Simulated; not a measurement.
# Mo_Ru in RuS2 (Pa-3), charge −1

How does the lattice of RuS2 (Pa-3) respond to Mo_Ru at charge −1, and which states lie at the filling edge? The model is a cell of 24 host atoms with 1 Ru taken out and 1 Mo put in.

Method: plane-wave PAW DFT, PBEsol; relaxation and single points of a defect supercell at fixed charge in a uniform background.

### 1. The starting structure

The cell holds 24 atoms: 7 Ru, 1 Mo and 16 S. Its edges and angles: a = 7.892 Å, b = 7.892 Å, c = 7.892 Å, α = 60.0°, β = 60.0°, γ = 60.0°. It derives from RuS2 (space group Pa-3). Nearest the centre at fractional (0.500, 0.500, 0.500): Mo8 at 0.00 Å, S14 at 2.34 Å, S12 at 2.34 Å, S19 at 2.34 Å, S9 at 2.34 Å, S24 at 2.34 Å, S21 at 2.34 Å, S10 at 3.54 Å. The cell carries charge −1.

Screening for the image-charge correction: ε∞ = 16.58, ε0 = 20.97, computed on the host (DFPT, PBEsol).

The cell's shortest repeat is 7.9 Å.

The total moment is held at 1 μB.

### 2. Geometry, PBEsol

The atoms start from small random displacements, which break the site symmetry. Forces are taken on a 2×2×2 shifted mesh. The cell holds 1 electron more than the neutral one, with a uniform background that keeps it neutral on the whole. The electron count is odd, so at least one spin is unpaired; this run locks the moment at 1 μB.

qm1_M1.relax/input.yaml reads:

```yaml
crystal:
  lattice:
    - [0.0, 5.58082813, 5.58082813]
    - [5.58082813, 0.0, 5.58082813]
    - [5.58082813, 5.58082813, 0.0]
  atoms:
    - { symbol: Ru, position: [0.0, 0.5, 0.5] }
    - { symbol: Ru, position: [0.5, 0.0, 0.0] }
    - { symbol: Ru, position: [0.0, 0.0, 0.5] }
    - { symbol: Ru, position: [0.5, 0.5, 0.0] }
    - { symbol: Ru, position: [0.0, 0.5, 0.0] }
    - { symbol: Ru, position: [0.5, 0.0, 0.5] }
    - { symbol: Ru, position: [0.0, 0.0, 0.0] }
    - { symbol: Mo, position: [0.5, 0.5, 0.5], spin: 1.0 }
    - { symbol: S, position: [0.30686084, 0.57941747, 0.80686084] }
    - { symbol: S, position: [0.80686084, 0.07941747, 0.30686084] }
    - { symbol: S, position: [0.07941747, 0.30686084, 0.80686084] }
    - { symbol: S, position: [0.57941747, 0.80686084, 0.30686084] }
    - { symbol: S, position: [0.30686084, 0.80686084, 0.07941747] }
    - { symbol: S, position: [0.80686084, 0.30686084, 0.57941747] }
    - { symbol: S, position: [0.30686084, 0.30686084, 0.30686084] }
    - { symbol: S, position: [0.80686084, 0.80686084, 0.80686084] }
    - { symbol: S, position: [0.19313916, 0.19313916, 0.19313916] }
    - { symbol: S, position: [0.69313916, 0.69313916, 0.69313916] }
    - { symbol: S, position: [0.19313916, 0.69313916, 0.42058253] }
    - { symbol: S, position: [0.69313916, 0.19313916, 0.92058253] }
    - { symbol: S, position: [0.42058253, 0.19313916, 0.69313916] }
    - { symbol: S, position: [0.92058253, 0.69313916, 0.19313916] }
    - { symbol: S, position: [0.19313916, 0.92058253, 0.69313916] }
    - { symbol: S, position: [0.69313916, 0.42058253, 0.19313916] }
  host:
    repeats: [1, 1, 1]
    atoms:
      - { symbol: Ru, position: [0.0, 0.5, 0.5] }
      - { symbol: Ru, position: [0.5, 0.0, 0.0] }
      # ... 22 more atoms of the perfect host
total_charge: -1
basis:
  ecutwfc: 420
  xc_grid: 2
hamiltonian:
  xc: pbesol
  pseudopotentials: { kind: paw, paw: { folder: soft_1 }, xc_functional: pbe }
kpoints:
  mp_grid: { grid: [2, 2, 2], shift: [0.5, 0.5, 0.5] }
magnetization:
  spin_polarized: true
  initial_magnetization: 1
  spin_locking: { lock_magnetization: hard }
scf:
  occupations: { method: fixed }
  max_iter: 100
output:
  forces: true
  charged_corrections:
    epsilon: 16.58
    static_epsilon: 20.97
    defect_position: [0.5, 0.5, 0.5]
relax:
  f_tol: 0.02
  max_steps: 80
  random_displacement: { seed: 1282 }
checkpoint:
  write: "../qm1_M1.relax.run"
  compress: false
  write_wavefunctions: true
  write_every: 100000
```

The run is started by

```
$ dft run input.yaml --threads 4 --pin off --max-ram 15073MiB --backend cpu --events-out ev --progress --plain --runs-dir out
```

Numbers of over 12 decimals in the logs are rounded to 6 here.

Log:

```text
[... repeated set-up lines and file paths are left out, and long positions are rounded to six places ...]
Engine: dft, aarch64-unknown-linux-gnu
Pseudopotentials: kind: paw
Pseudopotential: Ru, paw, valence charge 16, recommended cutoff 420 eV (normal), soft_1/Ru.paw
Pseudopotential: Mo, paw, valence charge 14, recommended cutoff 420 eV (normal), soft_1/Mo.paw
Pseudopotential: S, paw, valence charge 6, recommended cutoff 420 eV (normal), soft_1/S.paw
Functional definition: PBEsol
  exchange = pbesol_x
  correlation = pbesol_c
Crystal: 24 atoms, lattice volume = 347.637 Å³
Basis set: ecut = 420 eV, 6855 PW (Γ), exchange–correlation on 108×108×108 points (8 copies of the dense FFT grid, shifted against one another)
Bands: 136, of which v1, the nominal top of the filled ones, is band 112 counted from 1 (111 counted from 0)
Symmetry: 1 space group operations
k-points: 4 of 8 (time reversal used)
Non-local potential: Ru, projectors of the file, l = 0: 3, l = 1: 2, l = 2: 2, l = 3: 1
Non-local potential: Mo, projectors of the file, l = 0: 3, l = 1: 2, l = 2: 2, l = 3: 1
Non-local potential: S, projectors of the file, l = 0: 2, l = 1: 2, l = 2: 1
PAW form: soft (Blöchl's): semilocal exchange-correlation on the pseudo side does not see the compensation charge
PAW frozen core: Ru, regenerated for the run's functional, and the local potential with it (the file was generated under x = pbe(κ = 0.804, μ = 0.219515), c = pbe(β = 0.066725))
PAW frozen core: Mo, regenerated for the run's functional, and the local potential with it (the file was generated under x = pbe(κ = 0.804, μ = 0.219515), c = pbe(β = 0.066725))
PAW frozen core: S, regenerated for the run's functional, and the local potential with it (the file was generated under x = pbe(κ = 0.804, μ = 0.219515), c = pbe(β = 0.066725))
PAW one-centre angular grid: Ru, 590 points (default); XC on 64 Gauss nodes
PAW one-centre angular grid: Mo, 590 points (default); XC on 64 Gauss nodes
PAW one-centre angular grid: S, 110 points (default); XC on 64 Gauss nodes
Initial density: superposition of atomic densities (chi_scale 0.1, normalization cell)
Starting moments: Σ|m| = 1 μB on 1 of 24 sites
Initial wavefunctions: pseudopotential atomic-orbital guess
Functional: x = pbesol(κ = 0.804, μ = 0.123457), c = pbesol(β = 0.046)
SCF iter   1: F=—  HF=-59778.764659 eV  |F-HF|=—  |Δ(HF+E_count)|=         —  Δρ=5.06e-2 (↑5.06e-2 ↓5.01e-2)  dr2=3.45e1  dr2_m=1.85e-1  M=1.000 μB ∫|m|=1.089 μB  β_m=0.30  ethr=3.10e-3  ⟨swp⟩=5.1  Hψ=4120  notcnv=0  defer=141
preconditioner: auto → Resta (q_TF=auto, 2.534 Å⁻¹)  ε∞=9.1  [insulator: Δε(μ)=0.108 eV  Ē_g=8.829 eV  n_scr=112 (ndim 8)  ℏωp=25.1 eV  f_vac=0.000  ε∞_Penn≈9.1]
spin=Collinear: Resta preconditioning applied to the charge; magnetization (m = ρ↑ − ρ↓) channel mixes plain (no charge-response kernel on spin).
SCF iter   2: F=—  HF=-59773.139268 eV  |F-HF|=—  |Δ(HF+E_count)|=    5.63e0  Δρ=2.65e-2 (↑2.65e-2 ↓2.57e-2)  dr2=4.36e0  dr2_m=9.61e-2  M=1.000 μB ∫|m|=1.081 μB  β_m=0.37  ethr=3.10e-3  ⟨swp⟩=4.0  Hψ=2484  notcnv=0  defer=177
SCF iter   3: F=—  HF=-59772.315725 eV  |F-HF|=—  |Δ(HF+E_count)|=   8.24e-1  Δρ=1.45e-2 (↑1.43e-2 ↓1.45e-2)  dr2=1.25e0  dr2_m=3.15e-2  M=1.000 μB ∫|m|=1.088 μB  β_m=0.62  ethr=1.95e-3  ⟨swp⟩=2.6  Hψ=1551  notcnv=0  defer=180
SCF iter   4: F=—  HF=-59772.082510 eV  |F-HF|=—  |Δ(HF+E_count)|=   2.33e-1  Δρ=4.61e-3 (↑4.61e-3 ↓3.80e-3)  dr2=5.34e-1  dr2_m=1.30e-3  M=1.000 μB ∫|m|=1.098 μB  β_m=0.53  ethr=5.59e-4  ⟨swp⟩=2.5  Hψ=1660  notcnv=0  defer=180
SCF iter   5: F=—  HF=-59772.023174 eV  |F-HF|=—  |Δ(HF+E_count)|=   5.93e-2  Δρ=9.61e-4 (↑9.61e-4 ↓9.47e-4)  dr2=1.01e-2  dr2_m=9.87e-5  M=1.000 μB ∫|m|=1.102 μB  β_m=0.76  ethr=2.39e-4  ⟨swp⟩=2.5  Hψ=1728  notcnv=0  defer=178
SCF iter   6: F=—  HF=-59772.024999 eV  |F-HF|=—  |Δ(HF+E_count)|=   1.83e-3  Δρ=7.56e-4 (↑7.37e-4 ↓7.56e-4)  dr2=1.47e-2  dr2_m=5.28e-6  M=1.000 μB ∫|m|=1.103 μB  β_m=0.76  ethr=4.54e-6  ⟨swp⟩=2.1  Hψ=1950  notcnv=0  defer=180
SCF iter   7: F=—  HF=-59772.023685 eV  |F-HF|=—  |Δ(HF+E_count)|=   1.31e-3  Δρ=2.02e-4 (↑1.89e-4 ↓2.02e-4)  dr2=6.85e-4  dr2_m=3.07e-6  M=1.000 μB ∫|m|=1.103 μB  β_m=0.74  ethr=4.54e-6  ⟨swp⟩=2.1  Hψ=1393  notcnv=0  defer=180
SCF iter   8: F=—  HF=-59772.023467 eV  |F-HF|=—  |Δ(HF+E_count)|=   2.18e-4  Δρ=5.14e-5 (↑4.89e-5 ↓5.14e-5)  dr2=4.12e-5  dr2_m=4.37e-7  M=1.000 μB ∫|m|=1.103 μB  β_m=0.85  ethr=3.07e-7  ⟨swp⟩=2.1  Hψ=1460  notcnv=0  defer=177
SCF iter   9: F=—  HF=-59772.023481 eV  |F-HF|=—  |Δ(HF+E_count)|=   1.33e-5  Δρ=6.20e-5 (↑6.05e-5 ↓6.20e-5)  dr2=1.05e-4  dr2_m=4.88e-8  M=1.000 μB ∫|m|=1.103 μB  β_m=0.85  ethr=4.48e-9  ⟨swp⟩=5.0  Hψ=3848  notcnv=0
SCF iter  10: F=-59772.023470 eV  HF=-59772.023470 eV  |F-HF|=2.08e-7  |Δ(HF+E_count)|=   1.08e-5  Δρ=6.02e-6 (↑6.02e-6 ↓5.53e-6)  dr2=5.42e-7  dr2_m=9.56e-9  M=1.000 μB ∫|m|=1.103 μB  ethr=4.48e-9  ⟨swp⟩=3.0  Hψ=3954  notcnv=0
SCF 1 converged in 10 iterations: F = -59772.023470 eV  dr2 = 5.42e-7
  greatest PAW one-centre occupation: 1.000 electrons in one spin orbital (limit 2), on the Ru atom at site 6 (counted from 0), in its partial waves of l = 0
relax step   1: F+E_penalty+E_count = -59772.02346964 eV  Δ(F+E_penalty+E_count) = +0.000e0 eV  max|allowed force component| = 1.386e0 eV/Å  Δτ_max = 0.0000 Å  (10 SCF iters, dr2 threshold 1.00e-5 eV, accepted)
[... the SCF cycles and remarks between the steps are left out from here to the last step ...]
relax step   2: F+E_penalty+E_count = -59772.32508618 eV  Δ(F+E_penalty+E_count) = -3.016e-1 eV  max|allowed force component| = 1.346e0 eV/Å  Δτ_max = 0.1303 Å  (7 SCF iters, dr2 threshold 1.00e-4 eV, accepted)
relax step   3: F+E_penalty+E_count = -59772.72021495 eV  Δ(F+E_penalty+E_count) = -3.951e-1 eV  max|allowed force component| = 3.564e-2 eV/Å  Δτ_max = 0.0890 Å  (6 SCF iters, dr2 threshold 1.00e-4 eV, accepted)
relax step   4: F+E_penalty+E_count = -59772.72024706 eV  Δ(F+E_penalty+E_count) = -3.211e-5 eV  max|allowed force component| = 3.551e-2 eV/Å  Δτ_max = 0.0000 Å  (6 SCF iters, accepted)
SCF iter   1: F=—  HF=-59772.720781 eV  |F-HF|=—  |Δ(HF+E_count)|=         —  Δρ=1.13e-4 (↑1.11e-4 ↓1.13e-4)  dr2=1.26e-4  dr2_m=1.35e-6  M=1.000 μB ∫|m|=1.117 μB  β_m=0.30  ethr=5.76e-7  ⟨swp⟩=5.0  Hψ=2283  notcnv=0  defer=180
SCF iter   2: F=—  HF=-59772.720769 eV  |F-HF|=—  |Δ(HF+E_count)|=   1.21e-5  Δρ=8.04e-5 (↑7.97e-5 ↓8.04e-5)  dr2=5.23e-5  dr2_m=7.51e-7  M=1.000 μB ∫|m|=1.117 μB  β_m=0.57  ethr=5.63e-8  ⟨swp⟩=2.0  Hψ=1618  notcnv=0  defer=175
SCF iter   3: F=—  HF=-59772.720572 eV  |F-HF|=—  |Δ(HF+E_count)|=   1.97e-4  Δρ=2.67e-5 (↑2.52e-5 ↓2.67e-5)  dr2=1.41e-5  dr2_m=4.47e-8  M=1.000 μB ∫|m|=1.118 μB  β_m=0.54  ethr=2.35e-8  ⟨swp⟩=2.1  Hψ=1408  notcnv=0  defer=146
SCF iter   4: F=—  HF=-59772.720571 eV  |F-HF|=—  |Δ(HF+E_count)|=   1.11e-6  Δρ=7.99e-6 (↑7.99e-6 ↓7.91e-6)  dr2=8.75e-7  dr2_m=7.07e-9  M=1.000 μB ∫|m|=1.118 μB  β_m=0.62  ethr=6.32e-9  ⟨swp⟩=2.1  Hψ=1434  notcnv=0  defer=146
SCF iter   5: F=—  HF=-59772.720571 eV  |F-HF|=—  |Δ(HF+E_count)|=   9.02e-8  Δρ=3.74e-6 (↑3.74e-6 ↓3.50e-6)  dr2=2.75e-7  dr2_m=1.48e-9  M=1.000 μB ∫|m|=1.118 μB  β_m=0.62  ethr=3.92e-10  ⟨swp⟩=2.0  Hψ=1698  notcnv=0  defer=146
SCF iter   6: F=-59772.720571 eV  HF=-59772.720571 eV  |F-HF|=1.97e-8  |Δ(HF+E_count)|=   3.20e-8  Δρ=1.35e-6 (↑1.22e-6 ↓1.35e-6)  dr2=3.23e-8  dr2_m=1.76e-10  M=1.000 μB ∫|m|=1.118 μB  ethr=4.48e-11  ⟨swp⟩=4.0  Hψ=3356  notcnv=0
SCF 5 converged in 6 iterations: F = -59772.720571 eV  dr2 = 3.23e-8
relax step   5: F+E_penalty+E_count = -59772.72057072 eV  Δ(F+E_penalty+E_count) = -3.237e-4 eV  max|allowed force component| = 3.582e-3 eV/Å  Δτ_max = 0.0032 Å  (6 SCF iters, accepted)
NSCF: frozen V_eff on 4 k-points
the band table was solved once a step of the walk had ended and its energy, with any forces and stress, was formed, with the checks that follow a solve (5327 applications of the Hamiltonian). They found nothing against the state; [...]
SCF converged after 6 iterations
Stability checked in part: among states of this total moment the steps that led to this state did not find it unstable. No probe was made; neither looks for a lower state of another moment (fixed_total_moment; see scf.lower_state_search)
Magnetization: 1.0000 μB (112.0000 up, 111.0000 down)
Absolute magnetization: 1.1181 μB (∫|ρ↑−ρ↓|, with the PAW one-centre terms)
Spin contamination: 0.0072 ħ² per cell (⟨S²⟩ above its minimum at these occupations)
Per-site moments (μB) at R_I (Å): [(0.017205, 0.959225), (0.025213, 0.957873), (0.025211, 0.957870), [... 21 left out ...]
Free energy (F): -59772.720571 eV
Harris-Foulkes:  -59772.720571 eV  (|F-HF|=1.97e-8)
Internal energy: -59772.720571 eV  (E = F + TS)
E sigma→0 (E₀):  -59772.720571 eV
Fermi energy:    14.120406 (↑ 14.120406, ↓ 14.027402) eV
--- Per-component energies (eV) ---
  E_band       = -879.562805
  E_kinetic    = 5419.967427
  E_local      = -15553.581069  (includes V_loc(G=0)·N_el)
  E_nonlocal   = 3617.988767
  E_hartree    = 5532.803554
  E_xc         = -2801.054432
  E_vxc        = -3088.036532  (∫ρ·V_xc dr)
  E_paw        = -36722.816711  (= ΣΔE_a)
  E_vpaw       = -2341.513067  (= ΣTr[D̂ρ^β])
  E_aug_tail   = 0.004377  (compensation charges beyond the density's cutoff)
  E_ewald      = -19269.006050
  E_core_change = 2.973567  (= ΣΔE_core)
  E_smearing   = -0.000000  (= −TS)
  E_closure    = 0.000000  (closes the sum)
  E_deformation_potential = -20.360153  (in the stress; not in F)
  Σ components = -59772.720571   (vs F -59772.720571, Δ=0.00e0)
--- Forces (eV/Å), atoms counted from 1 ---
  atom   1  Ru    -0.00007169     0.00025770    -0.00011342
  atom   2  Ru     0.00027862    -0.00034634     0.00039842
  atom   3  Ru    -0.00007996    -0.00004201    -0.00024487
  atom   4  Ru    -0.00016336    -0.00012074     0.00010643
  atom   5  Ru    -0.00051741     0.00024193     0.00006825
  atom   6  Ru     0.00023224     0.00008108     0.00004259
  atom   7  Ru    -0.00005743     0.00031300    -0.00023535
  atom   8  Mo    -0.00019085    -0.00052922     0.00066449
  atom   9  S      0.00297148     0.00141862    -0.00349352
  atom  10  S      0.00012153    -0.00083779    -0.00072187
  atom  11  S     -0.00084696    -0.00055882     0.00060117
  atom  12  S      0.00108012    -0.00335992     0.00215471
  atom  13  S     -0.00055198    -0.00012896    -0.00113529
  atom  14  S     -0.00321590     0.00269814     0.00155049
  atom  15  S      0.00003221     0.00027967    -0.00004359
  atom  16  S      0.00059446     0.00052953     0.00044869
  atom  17  S     -0.00042251    -0.00060365    -0.00055184
  atom  18  S     -0.00027670    -0.00008249    -0.00019923
  atom  19  S      0.00337415    -0.00259335    -0.00136948
  atom  20  S      0.00065015    -0.00015883     0.00067449
  atom  21  S     -0.00152095     0.00323288    -0.00307100
  atom  22  S      0.00072997     0.00059435     0.00026172
  atom  23  S      0.00003322     0.00073819     0.00062670
  atom  24  S     -0.00218015    -0.00102776     0.00358224
  max |Σ_I F_I| component: 4.82e-6 eV/Å
--- Charged-cell corrections in eV (Makov–Payne, q = -1.000 e, ε = 20.970) ---
  F (periodic)     = -59772.720571  (uncorrected; the corrections below are reported, never added to it)
  E_corr1          = +0.141033  (monopole, q²α_M/2εL)
  F Makov-Payne    = -59772.579538  (F + E_corr1; no measured alignment; for a localised charge, not one spread in a band: unchecked)
  no potential alignment in this run, which stands beside a crystal: run the host's input off dft write-host-input, and read the two finished runs by dft place-levels (neither reads a slab, a wire or a sheet, whose cell leaves a vacuum)
--- Band table (eV; the first three rows and the last of 8) ---
  k-point 0 ↑: bands = ["-58.1900", "-58.1896", "-58.1895", "-58.1689", [... 128 left out ...] "18.3236", "18.3711", "18.7905", "18.7905"]
  k-point 1 ↑: bands = ["-58.1898", "-58.1897", "-58.1895", "-58.1687", [... 128 left out ...] "17.7694", "17.8958", "18.4476", "18.6220"]
  [... further k-points left out ...]
--- Relaxed structure (5 steps of the walk, 5 accepted, 0 SCFs on fresh bases) ---
  F+E_penalty+E_count = -59772.72057072 eV   max|allowed force component| = 3.582e-3 eV/Å
  atoms:
    - { symbol: Ru, position: [0.000646, 0.500258, 0.499010] }
    - { symbol: Ru, position: [0.500652, 0.000251, -0.000988] }
    - { symbol: Ru, position: [0.000652, 0.000257, 0.499009] }
    - { symbol: Ru, position: [0.500648, 0.500255, -0.000989] }
    - { symbol: Ru, position: [0.000643, 0.500258, -0.000988] }
    - { symbol: Ru, position: [0.500649, 0.000257, 0.499009] }
    - { symbol: Ru, position: [0.000649, 0.000256, -0.000991] }
    - { symbol: Mo, position: [0.500648, 0.500250, 0.499017] }
    - { symbol: S, position: [0.305791, 0.579226, 0.809266] }
    - { symbol: S, position: [0.809923, 0.076599, 0.305273] }
    - { symbol: S, position: [0.076986, 0.306518, 0.808285] }
    - { symbol: S, position: [0.579624, 0.810515, 0.304153] }
    - { symbol: S, position: [0.306918, 0.809526, 0.075352] }
    - { symbol: S, position: [0.810906, 0.305395, 0.577983] }
    - { symbol: S, position: [0.308206, 0.307818, 0.306567] }
    - { symbol: S, position: [0.807899, 0.807504, 0.806258] }
    - { symbol: S, position: [0.193402, 0.193007, 0.191761] }
    - { symbol: S, position: [0.693089, 0.692700, 0.691452] }
    - { symbol: S, position: [0.190393, 0.695113, 0.420038] }
    - { symbol: S, position: [0.694387, 0.190983, 0.922668] }
    - { symbol: S, position: [0.421679, 0.190000, 0.693870] }
    - { symbol: S, position: [0.924303, 0.693990, 0.189742] }
    - { symbol: S, position: [0.191380, 0.923912, 0.692745] }
    - { symbol: S, position: [0.695505, 0.421279, 0.188752] }
```

Run time: 77 s. Hardware: 4 threads of Arm Neoverse V1, shared host; peak memory 1.4 GiB.

Step by step:

| step | energy less that of the first step (eV) | largest force component (eV/Å) |
| --- | --- | --- |
| 1 | 0.0000 | 1.3863 |
| 2 | -0.3016 | 1.3456 |
| 3 | -0.6967 | 0.0356 |
| 4 | -0.6968 | 0.0355 |
| 5 | -0.6971 | 0.0036 |

The atoms that moved most (Å, from the sites as typed, ahead of the random displacement, the mean shift of all atoms taken out):

| atom | dx | dy | dz | length |
| --- | --- | --- | --- | --- |
| S11 | 0.010 | -0.004 | -0.021 | 0.023 |
| S20 | 0.004 | 0.021 | -0.010 | 0.023 |
| S10 | -0.020 | 0.010 | -0.004 | 0.023 |
| S13 | -0.004 | -0.020 | 0.010 | 0.023 |
| S23 | 0.020 | -0.010 | 0.004 | 0.023 |
| S22 | -0.010 | 0.004 | 0.020 | 0.023 |
| S12 | 0.009 | -0.012 | 0.016 | 0.022 |
| S24 | -0.016 | -0.009 | 0.012 | 0.022 |

Final coordinates:

```xyz
24
Lattice="0.0000 5.5808 5.5808 5.5808 0.0000 5.5808 5.5808 5.5808 0.0000" Properties=species:S:1:pos:R:3 pbc="T T T"
Ru    5.5767    2.7885    2.7955
Ru   -0.0041    2.7885    2.7955
Ru    2.7863    2.7885    0.0051
Ru    2.7863    2.7885    5.5859
Ru    2.7863   -0.0019    2.7954
Ru    2.7863    5.5789    2.7955
Ru   -0.0041   -0.0019    0.0051
Mo    5.5767    5.5790    5.5858
S     7.7489    6.2229    4.9391
S     2.1312    6.2237    4.9475
S     6.2215    4.9405    2.1403
S     6.2208    4.9322    7.7581
S     4.9384    2.1334    6.2307
S     4.9300    7.7512    6.2299
S     3.4288    3.4309    3.4379
S     9.0061    9.0083    9.0153
S     2.1473    2.1495    2.1565
S     7.7247    7.7269    7.7339
S     6.2235    3.4067    4.9419
S     6.2151    9.0245    4.9411
S     4.9327    6.2257    3.4137
S     4.9320    6.2173    9.0314
S     9.0223    4.9341    6.2243
S     3.4045    4.9349    6.2326
```

The largest force component ends at 0.0036 eV/Å, within the tolerance of 0.02 eV/Å. The energy fell by 0.70 eV, counted from the randomly displaced start.

Neighbours of Mo8 at the end:

| atom | distance (Å) |
| --- | --- |
| S21 | 2.356 |
| S9 | 2.356 |
| S14 | 2.356 |
| S19 | 2.356 |
| S24 | 2.356 |
| S12 | 2.356 |
| S20 | 3.563 |
| S10 | 3.563 |
| S23 | 3.563 |
| S22 | 3.563 |
| S11 | 3.563 |
| S13 | 3.563 |

[end of part 1 of 2]

[Logs are printed without paths, hosts, clocks, repeated set-up lines and the standing remarks that a program may print on its own settings, such as how far it seeks lower states.]

[Hosts, paths, dates, database ids (printed as entryN), source tags and the programs' standing remarks are cut or masked in the printed files.]

[A defect's name tells the site on which it was built; relaxed atoms can leave that site.]

[For some hosts the program warned that the k-mesh of the response run may be too coarse for force constants and the static dielectric constant; such warnings are not shown here.]
